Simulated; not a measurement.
# EuMn2P2: which magnetic order is lowest, part 2 of 2

Does EuMn2P2 prefer parallel or opposed moments?

Plane-wave spin-polarised DFT; first run at PBEsol with U = 6 eV on Eu f; each input names its own settings.

So far, largest site moment (μB): step 2 (start 1: ferro +++) 6.81; step 3 (run 2 (antiferro q=(0,0,1/2) +−+−+−)) 6.81; step 4 (run 3 (antiferro q=(0,1/2,1/2) +−+−+−)) 6.82.

In doubt: couplings from runs with rigid moments are approximate, which bears on exchange couplings and what follows from them.

## 5. Start 4: antiferro q=(0,0,1/2) +−+−−+

Level of this step: PBEsol with U = 6 eV on Eu f; plane-wave spin-polarised DFT, collinear, default PAW files, self-consistent single point.

The cell is doubled to 10 atoms to hold this order.

input.yaml

```yaml
crystal:
  lattice:
    - [3.909850856, 0.0, 0.0]
    - [-1.954925428, 3.3860301663, 0.0]
    - [0.0, 0.0, 13.82784184]
  atoms:
    - { symbol: Eu, position: [0.0, 0.0, 0.0], spin: 7.0 }
    - { symbol: Eu, position: [0.0, 0.0, 0.5], spin: -7.0 }
    - { symbol: Mn, position: [0.66666667, 0.33333333, 0.308388145], spin: 3.5 }
    - { symbol: Mn, position: [0.66666667, 0.33333333, 0.808388145], spin: -3.5 }
    - { symbol: Mn, position: [0.33333333, 0.66666667, 0.191611855], spin: -3.5 }
    - { symbol: Mn, position: [0.33333333, 0.66666667, 0.691611855], spin: 3.5 }
    - { symbol: P, position: [0.66666667, 0.33333333, 0.1392596] }
    - { symbol: P, position: [0.66666667, 0.33333333, 0.6392596] }
    - { symbol: P, position: [0.33333333, 0.66666667, 0.3607404] }
    - { symbol: P, position: [0.33333333, 0.66666667, 0.8607404] }
magnetization:
  spin_polarized: true
kpoints:
  mp_grid: { grid: [12, 12, 3] }
hamiltonian:
  xc: pbesol
  hubbard: { sites: [{ species: Eu, l: f, u_eff: 6.0 }] }
scf:
  occupations: { method: fermi_dirac, width: 0.1 }
  lower_state_search: "off"
checkpoint:
  write: ground.run
  compress: false
  write_wavefunctions: false
  write_every: 100000
```

Run with:

```sh
dft run input.yaml --threads 8 --pin off --max-ram 15360MiB --backend cpu --events-out ev --progress --plain --runs-dir out
```

Numbers of over 12 decimals in the logs are rounded to 6 here.

Output:

```text
[...]
Crystal: 10 atoms, lattice volume = 183.065 Å³
Basis set: ecut = 420 eV, 3623 PW (Γ)
Bands: 86, of which v1, the nominal top of the filled ones, is band 57 counted from 1 (56 counted from 0)
Symmetry: 12 space group operations
[...]
k-points: 50 of 432
[...]
Starting moments: Σ|m| = 28 μB on 6 of 10 sites
[...]
Free energy (F): -35770.577929 eV
[...]
Internal energy: -35770.378931 eV  (E = F + TS)
E sigma→0 (E₀):  -35770.478430 eV
Entropy (-TS):   -0.198998 eV (-19.900 meV/atom)
Fermi energy:    11.756765 eV
[...]
Occupation matrices written to <dir>
[key lines of the parts left out:]
SCF converged after 17 iterations
Magnetization: 0.0000 μB (57.0000 up, 57.0000 down)
```

It took 12 s on 8 threads of Arm Neoverse V2, shared host; peak memory 2 GiB.

The run ends antiferromagnetic, with moments up to 6.83 μB, 36.4 meV an atom below the first run in free energy.

## 6. Order 5, typed as antiferro q=(0,1/2,0) +−−++−

This order needs a doubled cell of 10 atoms.

This run holds the same structure in another cell (b 3.910 → 7.820 Å, c 13.828 → 6.914 Å).

input.yaml, the sections that differ from step 5:

```yaml
crystal:
  lattice:
    - [3.909850856, 0.0, 0.0]
    - [-3.909850856, 6.7720603326, 0.0]
    - [0.0, 0.0, 6.91392092]
  atoms:
    - { symbol: Eu, position: [0.0, 0.0, 0.0], spin: 7.0 }
    - { symbol: Eu, position: [0.0, 0.5, 0.0], spin: -7.0 }
    - { symbol: Mn, position: [0.66666667, 0.166666665, 0.61677629], spin: -3.5 }
    - { symbol: Mn, position: [0.66666667, 0.666666665, 0.61677629], spin: 3.5 }
    - { symbol: Mn, position: [0.33333333, 0.333333335, 0.38322371], spin: 3.5 }
    - { symbol: Mn, position: [0.33333333, 0.833333335, 0.38322371], spin: -3.5 }
    - { symbol: P, position: [0.66666667, 0.166666665, 0.2785192] }
    - { symbol: P, position: [0.66666667, 0.666666665, 0.2785192] }
    - { symbol: P, position: [0.33333333, 0.333333335, 0.7214808] }
    - { symbol: P, position: [0.33333333, 0.833333335, 0.7214808] }
kpoints:
  mp_grid: { grid: [12, 6, 6] }
# magnetization, hamiltonian, scf, checkpoint: as in step 5
```

Output:

```text
[...]
Crystal: 10 atoms, lattice volume = 183.065 Å³
Basis set: ecut = 420 eV, 3625 PW (Γ)
Bands: 86, of which v1, the nominal top of the filled ones, is band 57 counted from 1 (56 counted from 0)
Symmetry: 4 space group operations
[...]
k-points: 134 of 432
[...]
Starting moments: Σ|m| = 28 μB on 6 of 10 sites
[...]
Free energy (F): -35770.276244 eV
[...]
Internal energy: -35769.986001 eV  (E = F + TS)
E sigma→0 (E₀):  -35770.131123 eV
Entropy (-TS):   -0.290243 eV (-29.024 meV/atom)
Fermi energy:    11.719605 eV
[...]
Occupation matrices written to <dir>
[key lines of the parts left out:]
SCF converged after 16 iterations
Magnetization: 0.0000 μB (57.0000 up, 57.0000 down)
```

It took 25 s on 8 threads; peak memory 3.5 GiB.

The run ends antiferromagnetic, with moments up to 6.82 μB, 6.22 meV an atom below the first run in free energy.

## 7. Start 6: antiferro q=(0,1/2,0) +−+−+−

The cell is doubled to 10 atoms to hold this order.

input.yaml, as its differences from that of step 6:

```diff
@@ -8,4 +8,4 @@
     - { symbol: Eu, position: [0.0, 0.5, 0.0], spin: -7.0 }
-    - { symbol: Mn, position: [0.66666667, 0.166666665, 0.61677629], spin: -3.5 }
-    - { symbol: Mn, position: [0.66666667, 0.666666665, 0.61677629], spin: 3.5 }
+    - { symbol: Mn, position: [0.66666667, 0.166666665, 0.61677629], spin: 3.5 }
+    - { symbol: Mn, position: [0.66666667, 0.666666665, 0.61677629], spin: -3.5 }
     - { symbol: Mn, position: [0.33333333, 0.333333335, 0.38322371], spin: 3.5 }
```

Output:

```text
[...]
Crystal: 10 atoms, lattice volume = 183.065 Å³
Basis set: ecut = 420 eV, 3625 PW (Γ)
Bands: 86, of which v1, the nominal top of the filled ones, is band 57 counted from 1 (56 counted from 0)
Symmetry: 2 space group operations
[...]
k-points: 134 of 432 (time reversal used)
[...]
Starting moments: Σ|m| = 28 μB on 6 of 10 sites
[...]
Free energy (F): -35770.138145 eV
[...]
Internal energy: -35769.873258 eV  (E = F + TS)
E sigma→0 (E₀):  -35770.005702 eV
Entropy (-TS):   -0.264887 eV (-26.489 meV/atom)
Fermi energy:    11.674000 eV
[...]
Occupation matrices written to <dir>
[key lines of the parts left out:]
SCF converged after 21 iterations
Magnetization: 0.0000 μB (57.0000 up, 57.0000 down)
```

Elapsed: 51 s, on 8 threads; peak memory 3.3 GiB; 6.6 min of CPU time.

The run ends antiferromagnetic, with moments up to 6.81 μB, 7.59 meV an atom above the first run in free energy.

## 8. Ranking

Lowest of the starts tried; no proof of the ground state. Ranking, by row:

```
                   typed order        final state  order kept  energy over the lowest (meV an atom)  energy (meV a magnetic atom)  largest moment (μB)  net moment (μB a cell)  atoms
  antiferro q=(0,0,1/2) +-+--+  antiferromagnetic         yes                                     0                             0                6.826                       0     10
  antiferro q=(0,1/2,0) +--++-  antiferromagnetic         yes                                 30.17                         50.28                6.817                       0     10
  antiferro q=(0,0,1/2) +-+-+-  antiferromagnetic         yes                                 30.66                         51.11                6.814                       0     10
antiferro q=(0,1/2,1/2) +-+-+-  antiferromagnetic         yes                                 34.44                         57.39                6.825                       0     10
                     ferro +++      ferromagnetic         yes                                 36.38                         60.64                6.813                   11.57      5
  antiferro q=(0,1/2,0) +-+-+-  antiferromagnetic         yes                                 43.98                          73.3                6.812                       0     10
```

## 9. Against a Heisenberg model

Couplings from a run on the lowest state (rigid moments), for some of the shells:

```csv
pair,distance (Å),mean J (meV),range within the shell (meV)
Mn–Mn,2.78,-33.4,0
Eu–Mn,3.48,-1.77,0
Eu–Eu,3.91,0.870,0
Mn–Mn,3.91,-4.12,0
Mn–Mn,4.79,1.20,0
Eu–Mn,4.82,1.38,0
Eu–Mn,5.23,1.000,0
Mn–Mn,5.76,-0.246,0
```

With E = −Σ J e·e over ordered pairs, summed pair by pair out to 7.82 Å, the orders cost (meV a magnetic atom):

```csv
typed order,self-consistent,from the couplings
"antiferro q=(0,0,1/2) +-+--+",0.0,0.0
"antiferro q=(0,1/2,0) +--++-",50.3,18.8
"antiferro q=(0,0,1/2) +-+-+-",51.1,141.4
"antiferro q=(0,1/2,1/2) +-+-+-",57.4,67.3
ferro +++,60.6,143.5
"antiferro q=(0,1/2,0) +-+-+-",73.3,70.2
```

## 10. Results

| Quantity | Value |
| --- | --- |
| lowest state found | antiferromagnetic (typed antiferro q=(0,0,1/2) +−+−−+) |
| largest site moment in that state | 6.83 μB |
| net moment a cell in that state | 0 μB |
| next state | antiferromagnetic, 50.3 meV a magnetic atom higher |

**Reading.** Of the runs that finished, the antiferromagnetic state from the start «antiferro q=(0,0,1/2) +−+−−+» lies lowest, with moments up to 6.83 μB, 50 meV a magnetic atom below the next, another antiferromagnetic state. A coupling run on the lowest state with moments reads a negative rotation (-14 meV a cell at q = (0.00, 0.00, 0.00) of its cell, a point of a coarse mesh), so another order, collinear or not, may lie lower; for orders in the ranking the self-consistent energies outweigh this reading. The couplings rank the orders otherwise than the self-consistent runs; why was not tested. These are free energies at a smearing of 0.1 eV.

Caveats: The k meshes of the cells are not all equivalent, which blurs small differences. Only free energies at a smearing of 0.1 eV are compared; with states at the Fermi level the differences shift at zero width. Only the starts of this study were tried, which is no proof of the ground state: further patterns and wavevectors are not in the ranking. The cell is a computed entry of a database, at its computed volume; whether it is the phase that this substance takes at low temperature was not checked, so the results belong to this structure alone. The program's own search for lower states was off in the run that this rests on. The 4f shell is half filled, so it carries no orbital moment to first order.

[Logs and program files are shortened in this print: banners, set-up blocks, solver, clock and traceback lines can be left out without a mark of their own.]

[Logs are printed without paths, hosts, clocks, repeated set-up lines and the standing remarks that a program may print on its own settings, such as how far it seeks lower states.]

[Hosts, paths, dates, database ids (printed as entryN), source tags and the programs' standing remarks are cut or masked in the printed files.]

[Where a cell is said to come from a database of computed structures, the database is the Materials Project.]
